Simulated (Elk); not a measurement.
## Dielectric function and optical constants of RbScS2

Aim: the dielectric function of RbScS2, and the optical constants that follow from it.

Main program and level: Elk 11.2.3 (patched build); DFT, PBE, all-electron APW+lo, Dirac cores, scalar-relativistic bands, independent-particle optical response without local fields.

## 1. The structure

Symmetry: R-3m, No. 166, trigonal system. The conventional cell has a = 3.830 Å, b = 3.830 Å, c = 22.656 Å, α = 90.00°, β = 90.00°, γ = 120.00°. Nearest to Rb lie 6 S at 3.25 Å. Nearest to Sc lie 6 S at 2.61 Å. Nearest to S lie 3 Sc at 2.61 Å and 3 Rb at 3.25 Å. Farther neighbours and most contacts between anions are not listed.

## 2. Ground state

First the ground state: is it a metal or has it a gap?

This step: DFT, PBE, all-electron APW+lo, Dirac cores, scalar-relativistic bands, ground state (Elk 11.2.3 (patched build)).

elk.in reads:

```
tasks
  0
  120

xctype
  20

nempty
  14

lorbcnd
  .true.

rgkmax
  7.0

swidth
  0.0018375

maxscl
  100

epsengy
  1e-05

sppath
  './'

avec
  3.618731042377 2.089275341441 14.271211693174
  -3.618731042377 2.089275341441 14.271211693174
  0.000000000000 -4.178550682883 14.271211693174

atoms
  3
  'Rb.in'
  1
  0.000000000000 0.000000000000 0.000000000000   0.000 0.000 0.000
  'Sc.in'
  1
  0.500000000000 0.500000000000 0.500000000000   0.000 0.000 0.000
  'S.in'
  2
  0.771890000000 0.771890000000 0.771890000000   0.000 0.000 0.000
  0.228110000000 0.228110000000 0.228110000000   0.000 0.000 0.000

ngridk
  10 10 10
```

On the command line:

```bash
$ OMP_NUM_THREADS=4 elk
```

Numbers of over 12 decimals in the logs are rounded to 6 here.

Output:

```text
┌─────────────────────────┐
│ Elk code version 11.2.3 │
└─────────────────────────┘

All units are atomic (Hartree, Bohr, etc.)

┌─────────────────────────────────────────────────┐
│ Ground-state run starting from atomic densities │
└─────────────────────────────────────────────────┘

Lattice vectors :
   3.618731042       2.089275341       14.27121169
  -3.618731042       2.089275341       14.27121169
   0.000000000      -4.178550683       14.27121169

Reciprocal lattice vectors :
  0.8681475956      0.5012252480      0.1467566418
 -0.8681475956      0.5012252480      0.1467566418
  0.1220354680E-16  -1.002450496      0.1467566418

Unit cell volume      :    647.3871625
Brillouin zone volume :   0.3831559040

Muffin-tin inner radius fraction :   0.1000000000E-01

Nuclei treated as point charges

Species : 1 (Rb)
 parameters loaded from : Rb.in
 name : rubidium
 nuclear charge    :   -37.00000000
 electronic charge :    37.00000000
 atomic mass :    155798.2686
 muffin-tin radius :    2.600000000
 number of radial points in muffin-tin :   1193
 inner part over the whole radius :   0.9947532429E-02
 number on inner part of muffin-tin    :    847
 approximate nuclear radius :   0.7999050501E-04
 number of mesh points to nuclear radius :    413
 atomic positions (lattice), magnetic fields (Cartesian) :
  1 :   0.00000000  0.00000000  0.00000000    0.00000000  0.00000000  0.00000000

Species : 2 (Sc)
 parameters loaded from : Sc.in
 name : scandium
 nuclear charge    :   -21.00000000
 electronic charge :    21.00000000
 atomic mass :    81949.61073
 muffin-tin radius :    2.400000000
 number of radial points in muffin-tin :    993
 inner part over the whole radius :   0.9898716403E-02
 number on inner part of muffin-tin    :    698
 approximate nuclear radius :   0.6711386133E-04
 number of mesh points to nuclear radius :    323
 atomic positions (lattice), magnetic fields (Cartesian) :
  1 :   0.50000000  0.50000000  0.50000000    0.00000000  0.00000000  0.00000000

Species : 3 (S)
 parameters loaded from : S.in
 name : sulphur
 nuclear charge    :   -16.00000000
 electronic charge :    16.00000000
 atomic mass :    58450.91931
 muffin-tin radius :    2.200000000
 number of radial points in muffin-tin :    793
 inner part over the whole radius :   0.9890556315E-02
 number on inner part of muffin-tin    :    554
 approximate nuclear radius :   0.6195814986E-04
 number of mesh points to nuclear radius :    251
 atomic positions (lattice), magnetic fields (Cartesian) :
  1 :  -0.22811000 -0.22811000 -0.22811000    0.00000000  0.00000000  0.00000000
  2 :   0.22811000  0.22811000  0.22811000    0.00000000  0.00000000  0.00000000

Total number of atoms per unit cell :    4
Total muffin-tin volume :    220.7324886
 ratio of muffin-tin to unit cell volume :   0.3409590141

Spin treatment :
 spin-unpolarised

Number of Bravais lattice symmetries :   12
Number of crystal symmetries         :   12
Crystal has inversion symmetry
Real symmetric eigensolver will be used

k-point grid :     10    10    10
k-point offset :    0.000000000       0.000000000       0.000000000
k-point set is reduced with full crystal symmetry group
Total number of k-points :      116

Muffin-tin radius times maximum |G+k| :    7.000000000
 using average radius
Maximum |G+k| for APW functions       :    2.978723404
Maximum (1/2)|G+k|²                   :    4.436396560
Maximum |G| for potential and density :    12.00000000
Constant for pseudocharge density :    8
 order of it for each species :   15  15  15
 order of it for pair densities of each species (exact exchange by exxq0 0: 15) :   12  10   8
Radial integration step length :    1

G-vector grid sizes :     60    60    60
Number of G-vectors :    18889

Maximum angular momentum used for
 APW functions            :    8
 outer part of muffin-tin :    6
 inner part of muffin-tin :    2

Total nuclear charge    :   -90.00000000
Total core charge       :    58.00000000
Total valence charge    :    32.00000000
Total excess charge     :    0.000000000
Total electronic charge :    90.00000000

Effective Wigner radius, rₛ :    1.197505881

Number of empty states         :     56
Total number of valence states :     73
Total number of core states    :     58

Conduction state local-orbitals added automatically
Third-order local-orbitals added for an l without core states : F
Total number of local-orbitals :    227

Exchange-correlation functional :     20     0     0
 Perdew-Burke-Ernzerhof, Phys. Rev. Lett. 77, 3865 (1996)
 gradient requirement :    1
 generalised gradient approximation (GGA)

Smearing type :    3
 Fermi-Dirac
Smearing width :   0.1837500000E-02
Effective electronic temperature (K) :    580.2366081

Mixing type :    3
 Broyden mixing, J. Phys. A: Math. Gen. 17, L317 (1984)

Kohn-Sham potential initialised from atomic data

┌──────────────────────────────┐
│ Self-consistent loop started │
└──────────────────────────────┘

┌─────────────────┐
│ Loop number : 1 │
└─────────────────┘

Energies :
 Fermi                       :     0.39043160197035E-01
 sum of occupied eigenvalues :     -2649.4430425722
 electron kinetic            :      4638.9367919622
 core electron kinetic       :      4519.5346143517
 Coulomb                     :     -8992.7566103500
 Coulomb potential           :     -7033.0364983744
 nuclear-nuclear             :     -572.27112539000
 electron-nuclear            :     -9818.9372190403
 Hartree                     :      1398.4517340802
 Madelung                    :     -5476.2383611628
 xc potential                :     -255.34333615996
 exchange                    :     -187.44127696865
 correlation                 :     -3.970590
 electron entropic           :    -0.40359733695235E-11
 total energy                :     -4545.2316853302

Density of states at Fermi energy :   0.5467527033E-07
 (states/Hartree/unit cell)

Estimated indirect band gap :   0.1087205603
 from k-point 1 to k-point 31
Estimated direct band gap   :   0.1328878755
 at k-point 101

Charges :
 core                        :    58.00000000
 valence                     :    32.00000000
 interstitial                :    6.211356432
 muffin-tins (core leakage)
  species : 1 (Rb)
   atom 1                    :    35.33432774     (  0.9403596115E-04)
  species : 2 (Sc)
   atom 1                    :    18.76250645     ( -0.2162850752E-06)
  species : 3 (S)
   atom 1                    :    14.84590469     (  0.6935179501E-04)
   atom 2                    :    14.84590469     (  0.6935179501E-04)
 total in muffin-tins        :    83.78864357
 total calculated charge     :    89.99870019
 total charge                :    90.00000000
 error                       :   0.1299809789E-02

┌─────────────────┐
│ Loop number : 2 │
└─────────────────┘

Energies :
 Fermi                       :     0.40803261115474E-01
 sum of occupied eigenvalues :     -2649.3745134481
 electron kinetic            :      4638.4919282705
 core electron kinetic       :      4519.2130629792
 Coulomb                     :     -8992.7523106162
 Coulomb potential           :     -7033.0093101277
 nuclear-nuclear             :     -572.27112539000
 electron-nuclear            :     -9818.9551963747
 Hartree                     :      1398.4740111485
 Madelung                    :     -5476.2476555524
 xc potential                :     -254.85713159091
 exchange                    :     -187.44000778857
 correlation                 :     -3.970715
 electron entropic           :    -0.40326299970121E-11
 total energy                :     -4545.6711051559

Density of states at Fermi energy :   0.5468029996E-07
 (states/Hartree/unit cell)

Estimated indirect band gap :   0.1077064206
 from k-point 1 to k-point 31
Estimated direct band gap   :   0.1319639751
 at k-point 101

Charges :
 core                        :    58.00000000
 valence                     :    32.00000000
 interstitial                :    6.215578890
 muffin-tins (core leakage)
  species : 1 (Rb)
   atom 1                    :    35.33609304     (  0.9399033180E-04)
  species : 2 (Sc)
   atom 1                    :    18.76825799     ( -0.2162889228E-06)
  species : 3 (S)
   atom 1                    :    14.84003504     (  0.6941525901E-04)
   atom 2                    :    14.84003504     (  0.6941525901E-04)
 total in muffin-tins        :    83.78442111
 total calculated charge     :    89.99870035
 total charge                :    90.00000000
 error                       :   0.1299652843E-02

RMS change in Kohn-Sham potential (target) :   0.3580280784     (  0.1000000000E-05)
Absolute change in total energy (target)   :   0.4394198257     (  0.1000000000E-04)

[... 14 loops left out ...]

┌──────────────────┐
│ Loop number : 17 │
└──────────────────┘

Energies :
 Fermi                       :     0.183801
 sum of occupied eigenvalues :     -2640.3814022451
 electron kinetic            :      4639.1054823266
 core electron kinetic       :      4518.4802398927
 Coulomb                     :     -8992.0893822144
 Coulomb potential           :     -7031.0488924732
 nuclear-nuclear             :     -572.27112539000
 electron-nuclear            :     -9819.5280208497
 Hartree                     :      1399.7097640253
 Madelung                    :     -5476.5649359778
 xc potential                :     -248.43799209860
 exchange                    :     -187.39485615031
 correlation                 :     -3.975904
 electron entropic           :    -0.43507206520963E-10
 total energy                :     -4544.3546603005

Density of states at Fermi energy :   0.6623864231E-06
 (states/Hartree/unit cell)

Estimated indirect band gap :   0.6398433943E-01
 from k-point 1 to k-point 31
Estimated direct band gap   :   0.9181533491E-01
 at k-point 1

Charges :
 core                        :    58.00000000
 valence                     :    32.00000000
 interstitial                :    6.345133822
 muffin-tins (core leakage)
  species : 1 (Rb)
   atom 1                    :    35.43980685     (  0.9313594444E-04)
  species : 2 (Sc)
   atom 1                    :    19.03978874     ( -0.2163696831E-06)
  species : 3 (S)
   atom 1                    :    14.58763530     (  0.7072784690E-04)
   atom 2                    :    14.58763530     (  0.7072784690E-04)
 total in muffin-tins        :    83.65486618
 total calculated charge     :    89.99873755
 total charge                :    90.00000000
 error                       :   0.1262446883E-02

RMS change in Kohn-Sham potential (target) :   0.3158670696E-07 (  0.1000000000E-05)
Absolute change in total energy (target)   :   0.5162535672E-05 (  0.1000000000E-04)

Convergence targets achieved

┌──────────────────┐
│ Loop number : 18 │
└──────────────────┘

Energies :
 Fermi                       :     0.183801
 sum of occupied eigenvalues :     -2640.3814015947
 electron kinetic            :      4639.1054827666
 core electron kinetic       :      4518.4802403047
 Coulomb                     :     -8992.0893820677
 Coulomb potential           :     -7031.0488925713
 nuclear-nuclear             :     -572.27112539000
 electron-nuclear            :     -9819.5280204283
 Hartree                     :      1399.7097637507
 Madelung                    :     -5476.5649357820
 xc potential                :     -248.43799178995
 exchange                    :     -187.39485613148
 correlation                 :     -3.975904
 electron entropic           :    -0.43507190978797E-10
 total energy                :     -4544.3546596948

Density of states at Fermi energy :   0.6623861758E-06
 (states/Hartree/unit cell)

Estimated indirect band gap :   0.6398434066E-01
 from k-point 1 to k-point 31
Estimated direct band gap   :   0.9181534004E-01
 at k-point 1

Charges :
 core                        :    58.00000000
 valence                     :    32.00000000
 interstitial                :    6.345133839
 muffin-tins (core leakage)
  species : 1 (Rb)
   atom 1                    :    35.43980685     (  0.9313594365E-04)
  species : 2 (Sc)
   atom 1                    :    19.03978869     ( -0.2163698181E-06)
  species : 3 (S)
   atom 1                    :    14.58763531     (  0.7072784487E-04)
   atom 2                    :    14.58763531     (  0.7072784487E-04)
 total in muffin-tins        :    83.65486616
 total calculated charge     :    89.99873755
 total charge                :    90.00000000
 error                       :   0.1262446875E-02

┌──────────────────────────────┐
│ Self-consistent loop stopped │
└──────────────────────────────┘

Wrote STATE.OUT
```

It took 63 s on 4 threads of Arm Neoverse V2, shared host; peak memory 0.3 GiB; 3.9 min of CPU time.

Numbers from this step:

- total energy: -4544 Ha
- Fermi energy: 5.001 eV
- DOS at the Fermi level: 2.43e-8 states/eV/cell
- gap on the k-mesh: 1.741 eV
- direct gap on the mesh: 2.498 eV

There is a gap, 1.74 eV on this mesh (points off the mesh can give less), so no carriers' term is needed.

[end of part 1 of 2]

[Machine, clock and banner lines and Python warnings are left out of the logs.]

[Logs are printed without paths, hosts, clocks, repeated set-up lines and the standing remarks that a program may print on its own settings, such as how far it seeks lower states.]

[Hosts, paths, dates, database ids (printed as entryN), source tags and the programs' standing remarks are cut or masked in the printed files.]
